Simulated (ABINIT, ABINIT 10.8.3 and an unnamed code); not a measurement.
**CsCaF3 (Pm-3m): Bethe-Salpeter spectra with ABINIT**

Aim: the absorption spectrum of CsCaF3 (Pm-3m) with electron-hole interaction, and what each part of the kernel does.

Main program and level: ABINIT 10.8.3 and the unnamed code; LDA and many-body steps on it, plane waves.

## (1) Starting point

The structure is cubic, space group Pm-3m (No. 221). Conventional cell: a = 4.521 Å, b = 4.521 Å, c = 4.521 Å, α = 90.00°, β = 90.00°, γ = 90.00°. Cs has 12 F at 3.20 Å nearest. Nearest to Ca lie 6 F at 2.26 Å. Nearest to F lie 2 Ca at 2.26 Å and 4 Cs at 3.20 Å. Farther neighbours and most contacts between anions are not listed.

The cell and positions are those that the Materials Project relaxed with its own functionals (PBE, PBE+U or r2SCAN), kept fixed. Spin-orbit coupling is left out unless a step names it.

## (2) Empty states on the mesh, 2×2×2 mesh, 71 bands

This step: ABINIT 10.8.3; DFT, LDA, plane waves, norm-conserving pseudopotentials.

The sums over transitions need many empty states on a uniform mesh; this step solves for them.

run.abi reads:

```
acell 3*1.0 Angstrom
rprim 
  4.520531030000 0.000000000000 0.000000000000
  0.000000000000 4.520531030000 0.000000000000
  0.000000000000 0.000000000000 4.520531030000
ntypat 3
znucl 55 20 9
natom 5
typat 1 2 3 3 3
xred 
  0.000000000000 0.000000000000 0.000000000000
  0.500000000000 0.500000000000 0.500000000000
  0.000000000000 0.500000000000 0.500000000000
  0.500000000000 0.000000000000 0.500000000000
  0.500000000000 0.500000000000 0.000000000000
pp_dirpath "pseudos"
pseudos "Cs.upf, Ca.upf, F.upf"
ecut 36
ngkpt 2 2 2
nshiftk 1
shiftk 0 0 0
kptopt 1
chksymbreak 0
iscf -2
irdden 1
istwfk *1
nband 71
nbdbuf 6
tolwfr 1e-09
nstep 60
prtvol 0
indata_prefix "in"
outdata_prefix "out"
tmpdata_prefix "tmp"
```

Started as:

```sh
$ OMP_NUM_THREADS=1 mpirun -n 4 abinit run.abi > log
```

Numbers of over 12 decimals in the logs are rounded to 6 here.

What it wrote:

```text
.Version 10.8.3 of ABINIT. v10.8.2 released Aug 2026.

 Symmetries : space group Pm -3 m (#221); Bravais cP (primitive cubic)
[... echo of the input left out ...]
== DATASET  1 ==================================================================
-   mpi_nproc: 4, omp_nthreads: 1 (-1 if OMP is not activated)

--- !DatasetInfo
iteration_state: {dtset: 1, }
dimensions: {natom: 5, nkpt: 4, mband: 71, nsppol: 1, nspinor: 1, nspden: 1, mpw: 6488, }
cutoff_energies: {ecut:  36.0, pawecutdg:  -1.0, }
[...]
0.84041    0.84041    0.90166    0.93354    0.93354    0.93354    0.95642    0.95642
   1.07102    1.07102    1.07102    1.09123    1.09123    1.09123    1.09298    1.24371
   1.24371    1.24371    1.26825    1.26999    1.27008    1.27571    1.27590
 prteigrs : prtvol=0 or 1, do not print more k-points.

== END DATASET(S) ==============================================================
================================================================================

 -outvars: echo values of variables after computation  --------
            nband          71
             nkpt           4
          spgroup         221
 [... the other variables as echoed above ...]

 Calculation completed.
```

The job ended after 15 s (4 MPI ranks of Arm Neoverse V2, shared host; peak memory 0.32 GiB; 61 s of CPU time).

Numbers from this step:

| Item | Value |
| --- | --- |
| gap | 6.840 eV |
| k of the valence top | 0.5, 0.5, 0.5 |
| k of the conduction bottom | 0, 0, 0 |
| least direct gap | 6.864 eV |
| k points computed | 4 |
| lowest point of the top converged band, above the valence top | 30.23 eV |

On this mesh the gap is 6.840 eV.

The density comes from a self-consistent run that is not shown.

## (3) Screening, 2×2×2 mesh, 65 bands, screening to 98 eV

The RPA dielectric matrix is built and inverted for each q.

This step: RPA screening on LDA, plane waves, norm-conserving pseudopotentials.

run.abi: that of step 2 with these lines changed.

```diff
@@ -23,10 +23,11 @@
 chksymbreak 0
-iscf -2
-irdden 1
 istwfk *1
-nband 71
-nbdbuf 6
-tolwfr 1e-09
-nstep 60
-prtvol 0
+occopt 1
+irdwfk 1
+optdriver 3
+nband 65
+ecuteps 3.6
+inclvkb 2
+awtr 1
+symchi 1
 indata_prefix "in"
```

What it wrote:

```text
.Version 10.8.3 of ABINIT. v10.8.2 released Aug 2026.

 Symmetries : space group Pm -3 m (#221); Bravais cP (primitive cubic)
[... echo of the input left out ...]
== DATASET  1 ==================================================================
-   mpi_nproc: 4, omp_nthreads: 1 (-1 if OMP is not activated)

--- !DatasetInfo
iteration_state: {dtset: 1, }
dimensions: {natom: 5, nkpt: 4, mband: 65, nsppol: 1, nspinor: 1, nspden: 1, mpw: 6488, }
cutoff_energies: {ecut:  36.0, pawecutdg:  -1.0, }
[...]
--------------------------------------------------------------------------------
[... chi0 elements left out ...]
 For q-point:  0.000010 0.000020 0.000030
  dielectric constant =   2.3678
  dielectric constant without local fields =   2.6135

  Average fulfillment of the sum rule on Im[epsilon] for q-point    1 :     34.15  [%]
[... wings left out ...]
  q-point number  2        q = ( 0.500000, 0.000000, 0.000000) [r.l.u.]
--------------------------------------------------------------------------------
[... chi0 elements left out ...]
  Average fulfillment of the sum rule on Im[epsilon] for q-point    2 :     43.36  [%]

 [... 2 further q-points ...]
```

Wall time 8.3 s (4 MPI ranks); peak memory 0.85 GiB.

Numbers from this step:

| Property | Result |
| --- | --- |
| ε∞ with local fields, on this mesh, along the program's q direction | 2.368 |
| the same without local fields | 2.614 |
| plasma frequency | 24.43 eV |
| plane waves in the screening matrix | 203 |

Local fields lower ε∞ by 9 %. On a Γ-centred mesh this coarse the value itself is usually too large, while a short band sum pulls it down.

## (4) Self-energy, 2×2×2 mesh, 65 bands, screening to 98 eV

The self-energy is evaluated for the states that the input lists, and the levels follow from it, in one-shot runs by the linearised quasiparticle equation.

This step: G0W0 on LDA, plane waves, norm-conserving pseudopotentials.

run.abi: that of step 3 with these lines changed.

```diff
@@ -26,8 +26,17 @@
 irdwfk 1
-optdriver 3
+optdriver 4
 nband 65
+gwcalctyp 0
+ecutsigx 36
+symsigma 1
+nkptgw 2
+kptgw 
+  0.5000000000 0.5000000000 0.5000000000
+  0.0000000000 0.0000000000 0.0000000000
+bdgw 
+  18 23
+  18 23
 ecuteps 3.6
-inclvkb 2
-awtr 1
-symchi 1
+irdscr 1
+ppmodel 1
 indata_prefix "in"
```

What it wrote:

```text
.Version 10.8.3 of ABINIT. v10.8.2 released Aug 2026.

 Symmetries : space group Pm -3 m (#221); Bravais cP (primitive cubic)
[... echo of the input left out ...]
== DATASET  1 ==================================================================
-   mpi_nproc: 4, omp_nthreads: 1 (-1 if OMP is not activated)

--- !DatasetInfo
iteration_state: {dtset: 1, }
dimensions: {natom: 5, nkpt: 4, mband: 65, nsppol: 1, nspinor: 1, nspden: 1, mpw: 6488, }
cutoff_energies: {ecut:  36.0, pawecutdg:  -1.0, }
[...]
Band     E0 <VxcDFT>   SigX SigC(E0)      Z dSigC/dE  Sig(E)    E-E0       E
[...]
22   8.181  -8.906  -3.995  -2.587   0.884  -0.132  -6.852   2.054  10.235
       23   8.181  -8.906  -3.995  -2.587   0.884  -0.132  -6.852   2.054  10.235

== END DATASET(S) ==============================================================
================================================================================

 -outvars: echo values of variables after computation  --------
           etotal      0.0000000000E+00
            nband          65
             nkpt           4
          spgroup         221
 [... the other variables as echoed above ...]

 Calculation completed.
```

It took 4.9 s on 4 MPI ranks; peak memory 0.77 GiB.

Numbers from this step:

```
G0W0 gap on the points computed              : 10.54 eV
starting gap on the mesh                     : 6.840 eV
k of the valence top                         : 0.5, 0.5, 0.5
k of the conduction bottom                   : 0, 0, 0
least direct G0W0 gap on the computed points : 10.54 eV
```

The gap on the mesh goes from 6.84 eV to 10.54 eV, a correction of +3.70 eV.

The gap opens by 3.701 eV; the next steps shift the empty bands rigidly by 3.701 eV.

## (5) Excitons

Light makes an electron and a hole together. The Bethe-Salpeter equation adds their screened attraction and their exchange, in a window of bands around the gap.

This step: Bethe-Salpeter equation on LDA with a scissors shift, plane waves, norm-conserving pseudopotentials.

run.abi: that of step 4 with these lines changed.

```diff
@@ -26,17 +26,17 @@
 irdwfk 1
-optdriver 4
-nband 65
-gwcalctyp 0
-ecutsigx 36
-symsigma 1
-nkptgw 2
-kptgw 
-  0.5000000000 0.5000000000 0.5000000000
-  0.0000000000 0.0000000000 0.0000000000
-bdgw 
-  18 23
-  18 23
+optdriver 99
+bs_calctype 1
+mbpt_sciss 3.701 eV
+bs_loband 9
+nband 30
+bs_exchange_term 1
+bs_coulomb_term 11
+bs_coupling 0
+bs_algorithm 1
+bs_freq_mesh 0 17 0.1 eV
+zcut 0.15 eV
 ecuteps 3.6
+ecutwfn 18
+inclvkb 2
 irdscr 1
-ppmodel 1
 indata_prefix "in"
```

What it wrote:

```text
.Version 10.8.3 of ABINIT. v10.8.2 released Aug 2026.

 Symmetries : space group Pm -3 m (#221); Bravais cP (primitive cubic)
[... echo of the input left out ...]
== DATASET  1 ==================================================================
-   mpi_nproc: 4, omp_nthreads: 1 (-1 if OMP is not activated)

--- !DatasetInfo
iteration_state: {dtset: 1, }
dimensions: {natom: 5, nkpt: 4, mband: 30, nsppol: 1, nspinor: 1, nspden: 1, mpw: 2301, }
cutoff_energies: {ecut:  18.0, pawecutdg:  -1.0, }
electrons: {nelect:   4.00000000E+01, charge:   0.00000000E+00, occopt:   1.00000000E+00, tsmear:   1.00000000E-02, }

 Exciton: Calculation of dielectric properties by solving the Bethe-Salpeter equation
 in frequency domain and reciprocal space on a transitions basis set.
 Based on a program developed by L. Reining, V. Olevano, F. Sottile,
 S. Albrecht, and G. Onida. Incorporated in ABINIT by M. Giantomassi.

.Using double precision arithmetic ; gwpc =  8

[... cell and pseudopotentials left out ...]
--------------------------------------------------------------------------------

 ==== K-mesh for the wavefunctions ====
 Number of points in the irreducible wedge :     4
[... list of points left out ...]
 Together with 48 symmetry operations and time-reversal symmetry
 yields     8 points in the full Brillouin Zone.

 ==== Q-mesh for the screening function ====
 Number of points in the irreducible wedge :     4
[... list of points left out ...]
 Together with 48 symmetry operations and time-reversal symmetry
 yields     8 points in the full Brillouin Zone.

 vcoul_init : cutoff-mode = AUXILIARY_FUNCTION
 q-points for optical limit:   1
     1)      0.000010    0.000020    0.000030
 setmesh: FFT mesh size selected  =    24x   24x   24
          total number of points  =        13824

 ==== Fundamental parameters for the solution of the Bethe-Salpeter equation: ====
 Algorithm: Direct diagonalization.
 Dimension of the v, W matrices,  npweps  = 203
 Cutoff for the wavefunctions,    npwwfn  = 2301
 Number of k-points in the IBZ,   nkibz   = 4
 Highest empty band included,     nband   = 30
 === Spin UP ===
 Number of resonant transitions          960
 Lowest occupied state                   9
 Highest occupied state                  20
 Lowest unoccupied state                 21
 Highest unoccupied state                30
 Minimum frequency [eV]           Emin    =   0.00
 Maximum frequency [eV]           Emax    =  17.00
 Frequency step [eV]              dE      =   0.10
 Lorentzian broadening [eV]       eta     =   0.15
 RPA L0 with KS energies and KS wavefunctions
 Scissors operator energy [eV] =          3.70
 Local fields effects (v term) included
 Excitonic effects (W term) included
 Full W_GG' included
 W is read from an external SCR file
 Resonant-only calculation (Hermitian case)

 Calculating epsilon_Macro(q-->0,w), along the following directions:
 q = (  1.359592  0.000000  0.000000) [r.l.u.]
 q = (  0.000000  1.359592  0.000000) [r.l.u.]
 q = (  0.000000  0.000000  1.359592) [r.l.u.]
 q = (  1.359592  0.000000  0.000000) [r.l.u.]
 q = (  0.000000  1.359592  0.000000) [r.l.u.]
 q = (  0.000000  0.000000  1.359592) [r.l.u.]
 Number of electrons calculated from density =   39.9456; Expected =   40.0000
 average of density, n =  0.064077
 r_s =    1.5503
 omega_plasma =   24.4179 [eV]

. Writing resonant excitonic Hamiltonian on file out_BSR; file size=   0.01 [Gb].
 Direct diagonalization of the resonant excitonic Hamiltonian, Matrix size= 960
. Using LAPACK sequential version.
 Excitonic eigenvalues in eV up to n=   32
   8.69605   8.69630   8.69648   8.99625   8.99639   8.99716   9.27620   9.27634
   9.27665   9.91856   9.91988   9.92078   9.96690   9.96802   9.97050   9.97183
   9.97388   9.97564   9.99337   9.99362   9.99418  10.05125  10.05246  10.05343
  10.12558  10.12599  10.12676  10.21008  10.21114  10.24217  10.24829  10.24872

 First excitonic eigenvalue=    8.70 [eV]
 Last  excitonic eigenvalue=   20.07 [eV]

 GW  direct gap      10.57  0.00 [eV]
 EXC direct gap       8.70  0.00 [eV]
 EXC binding energy   1.87  0.00 [eV]

 Excitonic eigenvalues up to the GW energy gap [eV]
  1 (  8.70  0.00)
  2 (  8.70  0.00)
  3 (  8.70  0.00)
  4 (  9.00  0.00)
  5 (  9.00  0.00)
  6 (  9.00  0.00)
[...]
57 ( 10.55  0.00)
 58 ( 10.55  0.00)
 59 ( 10.56  0.00)

 Macroscopic dielectric function:
 omega [eV] <KS_RPA_nlf>  <GW_RPA_nlf>  <BSE>
   0.0000   2.1698   0.0000   1.8667   0.0000   2.0545   0.0000
   0.1000   2.1699   0.0003   1.8667   0.0001   2.0546   0.0003
   0.2000   2.1703   0.0007   1.8668   0.0003   2.0549   0.0005
   0.3000   2.1709   0.0010   1.8671   0.0004   2.0553   0.0008
   0.4000   2.1716   0.0014   1.8674   0.0005   2.0559   0.0010
   0.5000   2.1727   0.0017   1.8677   0.0006   2.0567   0.0013
   0.6000   2.1739   0.0021   1.8682   0.0008   2.0576   0.0016
   0.7000   2.1754   0.0024   1.8688   0.0009   2.0587   0.0018
   0.8000   2.1771   0.0028   1.8694   0.0010   2.0600   0.0021
   0.9000   2.1791   0.0031   1.8702   0.0012   2.0615   0.0024

 Writing KS-RPA macroscopic dielectric function without local fields to file: out_RPA_NLF_MDF
 Writing GW-RPA macroscopic dielectric function without local fields to file: out_GW_NLF_MDF
 Writing EXC Macroscopic dielectric function to file: out_EXC_MDF

== END DATASET(S) ==============================================================
================================================================================

 -outvars: echo values of variables after computation  --------
           etotal      0.0000000000E+00
            nband          30
             nkpt           4
          spgroup         221
 [... the other variables as echoed above ...]

 Calculation completed.
```

The job ended after 27 s (4 MPI ranks; peak memory 0.4 GiB; 1.8 min of CPU time).

Numbers from this step:

- direct gap of the transition levels: 10.56 eV
- transitions in the window: 960
- first strong exciton (over a fiftieth of the strongest listed): 8.696 eV
- lowest state: 8.696 eV
- binding of the lowest state below the direct gap: 1.869 eV
- Coulomb term of one mesh cell: 1.910 eV

The binding is 0.98 times the screened Coulomb term of one mesh cell (1.91 eV), so it is not shown settled.

The lowest state lies at 8.696 eV, 1.869 eV under the direct gap.

Lines within 3 meV are set at the lowest of them, and the highest group, which the list may cut short, is left out. Exciton lines, with heights relative to the strongest:

| position (eV) | lines merged | oscillator strength, relative |
| --- | --- | --- |
| 8.696 | 3 | 100 |
| 8.996 | 3 | 0.0 |
| 9.276 | 3 | 1.6 |
| 9.919 | 3 | 0.0 |

The ε₂ has structure finer than the step of the table below, so its rows give means over 0.5 eV, whole bins alone (the curve runs from 0 to 16.9 eV). Peaks (eV: height): BSE 8.70: 6.54, 10.10: 7.10, 11.90: 2.98, 12.90: 2.02, 13.70: 2.75, 15.50: 2.12; no electron-hole interaction 10.60: 1.95, 12.60: 6.32, 13.80: 2.87, 14.50: 2.60, 16.70: 5.41; Kohn-Sham, no shift 6.90: 1.95, 8.90: 6.31, 10.10: 2.88, 10.80: 2.60, 13.00: 5.41, 15.10: 2.59.

Mean over the three Cartesian directions of q; broadening 0.15 eV; transition window only. Limits: finite bands, cutoff and mesh; no spin-orbit coupling; coarse k mesh; exciton not shown settled in the k mesh. Table of ε₂ by photon energy; means over each step:

| photon energy (eV) | BSE | no electron-hole interaction | Kohn-Sham, no shift |
| --- | --- | --- | --- |
| 0.5 | 0.00130 | 6.4e-4 | 0.00171 |
| 1.0 | 0.00263 | 0.0013 | 0.00348 |
| 1.5 | 0.00402 | 0.00198 | 0.00540 |
| 2.0 | 0.00558 | 0.00268 | 0.00749 |
| 2.5 | 0.00731 | 0.00345 | 0.00993 |
| 3.0 | 0.00931 | 0.00427 | 0.0128 |
| 3.5 | 0.0117 | 0.0052 | 0.0165 |
| 4.0 | 0.0146 | 0.00621 | 0.0213 |
| 4.5 | 0.0183 | 0.00737 | 0.0281 |
| 5.0 | 0.0232 | 0.00871 | 0.0386 |
| 5.5 | 0.0300 | 0.0103 | 0.0578 |
| 6.0 | 0.0400 | 0.0122 | 0.108 |
| 6.5 | 0.0560 | 0.0146 | 0.494 |
| 7.0 | 0.0852 | 0.0177 | 1.16 |
| 7.5 | 0.152 | 0.0217 | 0.328 |
| 8.0 | 0.401 | 0.0273 | 0.531 |
| 8.5 | 3.08 | 0.0358 | 2.49 |
| 9.0 | 2.19 | 0.0503 | 5.03 |
| 9.5 | 1.17 | 0.0823 | 1.95 |
| 10.0 | 5.29 | 0.218 | 2.04 |
| 10.5 | 2.83 | 1.24 | 1.64 |
| 11.0 | 1.27 | 0.455 | 1.95 |
| 11.5 | 1.06 | 0.360 | 2.48 |
| 12.0 | 2.10 | 1.34 | 2.85 |
| 12.5 | 1.13 | 4.82 | 3.20 |
| 13.0 | 1.42 | 3.06 | 4.15 |
| 13.5 | 1.79 | 1.56 | 2.15 |
| 14.0 | 1.61 | 1.96 | 0.595 |
| 14.5 | 1.31 | 2.05 | 0.984 |
| 15.0 | 1.32 | 1.97 | 2.31 |
| 15.5 | 1.82 | 2.77 | 0.941 |
| 16.0 | 0.587 | 3.03 | 0.541 |
| 16.5 | 0.243 | 4.08 | 0.669 |

## (6) Triplet (no exchange term)

run.abi: that of step 5 with these lines changed.

```diff
@@ -29,5 +29,5 @@
 mbpt_sciss 3.701 eV
-bs_loband 9
-nband 30
-bs_exchange_term 1
+bs_loband 12
+nband 26
+bs_exchange_term 0
 bs_coulomb_term 11
@@ -35,3 +35,3 @@
 bs_algorithm 1
-bs_freq_mesh 0 17 0.1 eV
+bs_freq_mesh 0 15 0.1 eV
 zcut 0.15 eV
```

What it wrote:

```text
.Version 10.8.3 of ABINIT. v10.8.2 released Aug 2026.

 Symmetries : space group Pm -3 m (#221); Bravais cP (primitive cubic)
[... echo of the input left out ...]
== DATASET  1 ==================================================================
-   mpi_nproc: 4, omp_nthreads: 1 (-1 if OMP is not activated)

--- !DatasetInfo
iteration_state: {dtset: 1, }
dimensions: {natom: 5, nkpt: 4, mband: 26, nsppol: 1, nspinor: 1, nspden: 1, mpw: 2301, }
cutoff_energies: {ecut:  18.0, pawecutdg:  -1.0, }
electrons: {nelect:   4.00000000E+01, charge:   0.00000000E+00, occopt:   1.00000000E+00, tsmear:   1.00000000E-02, }

 Exciton: Calculation of dielectric properties by solving the Bethe-Salpeter equation
 in frequency domain and reciprocal space on a transitions basis set.
 Based on a program developed by L. Reining, V. Olevano, F. Sottile,
 S. Albrecht, and G. Onida. Incorporated in ABINIT by M. Giantomassi.

.Using double precision arithmetic ; gwpc =  8

[... cell and pseudopotentials left out ...]
--------------------------------------------------------------------------------

 ==== K-mesh for the wavefunctions ====
 Number of points in the irreducible wedge :     4
[... list of points left out ...]
 Together with 48 symmetry operations and time-reversal symmetry
 yields     8 points in the full Brillouin Zone.

 ==== Q-mesh for the screening function ====
 Number of points in the irreducible wedge :     4
[... list of points left out ...]
 Together with 48 symmetry operations and time-reversal symmetry
 yields     8 points in the full Brillouin Zone.

 vcoul_init : cutoff-mode = AUXILIARY_FUNCTION
 q-points for optical limit:   1
     1)      0.000010    0.000020    0.000030
 setmesh: FFT mesh size selected  =    24x   24x   24
          total number of points  =        13824
[...]
average of density, n =  0.064077
 r_s =    1.5503
 omega_plasma =   24.4179 [eV]

. Writing resonant excitonic Hamiltonian on file out_BSR; file size=   0.00 [Gb].
 Direct diagonalization of the resonant excitonic Hamiltonian, Matrix size= 432
. Using LAPACK sequential version.
 Excitonic eigenvalues in eV up to n=   32
   8.68551   8.68605   8.68605   8.98599   8.98599   8.98695   9.24768   9.24806
   9.24807   9.92747   9.92771   9.92775   9.92837   9.92844   9.92856   9.97696
   9.97697   9.97708   9.98422   9.98432   9.98433  10.05691  10.06842  10.06854
  10.12688  10.12690  10.12691  10.22300  10.22328  10.22340  10.22849  10.22876

 First excitonic eigenvalue=    8.69 [eV]
 Last  excitonic eigenvalue=   15.04 [eV]

 GW  direct gap      10.57  0.00 [eV]
 EXC direct gap       8.69  0.00 [eV]
 EXC binding energy   1.88  0.00 [eV]

 Excitonic eigenvalues up to the GW energy gap [eV]
  1 (  8.69  0.00)
  2 (  8.69  0.00)
  3 (  8.69  0.00)
[...]
60 ( 10.56  0.00)
 61 ( 10.56  0.00)

 Macroscopic dielectric function:
 omega [eV] <KS_RPA_nlf>  <GW_RPA_nlf>  <BSE>
   0.0000   1.5973   0.0000   1.4218   0.0000   1.5387   0.0000
   0.1000   1.5974   0.0002   1.4218   0.0001   1.5388   0.0002
   0.2000   1.5977   0.0005   1.4219   0.0002   1.5390   0.0003
[...]
0.8000   1.6024   0.0019   1.4235   0.0006   1.5424   0.0014
   0.9000   1.6037   0.0022   1.4240   0.0007   1.5434   0.0016

 Writing KS-RPA macroscopic dielectric function without local fields to file: out_RPA_NLF_MDF
 Writing GW-RPA macroscopic dielectric function without local fields to file: out_GW_NLF_MDF
 Writing EXC Macroscopic dielectric function to file: out_EXC_MDF

== END DATASET(S) ==============================================================
================================================================================

 -outvars: echo values of variables after computation  --------
           etotal      0.0000000000E+00
            nband          26
             nkpt           4
          spgroup         221
 [... the other variables as echoed above ...]

 Calculation completed.
```

It took 8.6 s on 4 MPI ranks; peak memory 0.36 GiB; 34 s of CPU time.

The lowest triplet lies at 8.686 eV; without spin-orbit coupling triplets are dark, so no spectrum is read.

(Part 1 of 3 ends here.)

[Paths, hosts, dates, memory and timing lines, banners, echoed tables and standing remarks are left out of the program output.]

[Logs are printed without paths, hosts, clocks, repeated set-up lines and the standing remarks that a program may print on its own settings, such as how far it seeks lower states.]

[Runs of the session that timed out or met a known fault of the program may be left out.]

[Hosts, paths, dates, database ids (printed as entryN), source tags and the programs' standing remarks are cut or masked in the printed files.]

[G0W0 gaps are taken among the corrected bands and points alone; a level outside them can change the order at an edge.]

[Where the unnamed code stands beside ABINIT at settings called matched, ABINIT's density can come from a denser mesh and the files from another edition; pairs whose starting gaps differed by over 0.03 eV were left out, so agreement reads better than it is.]
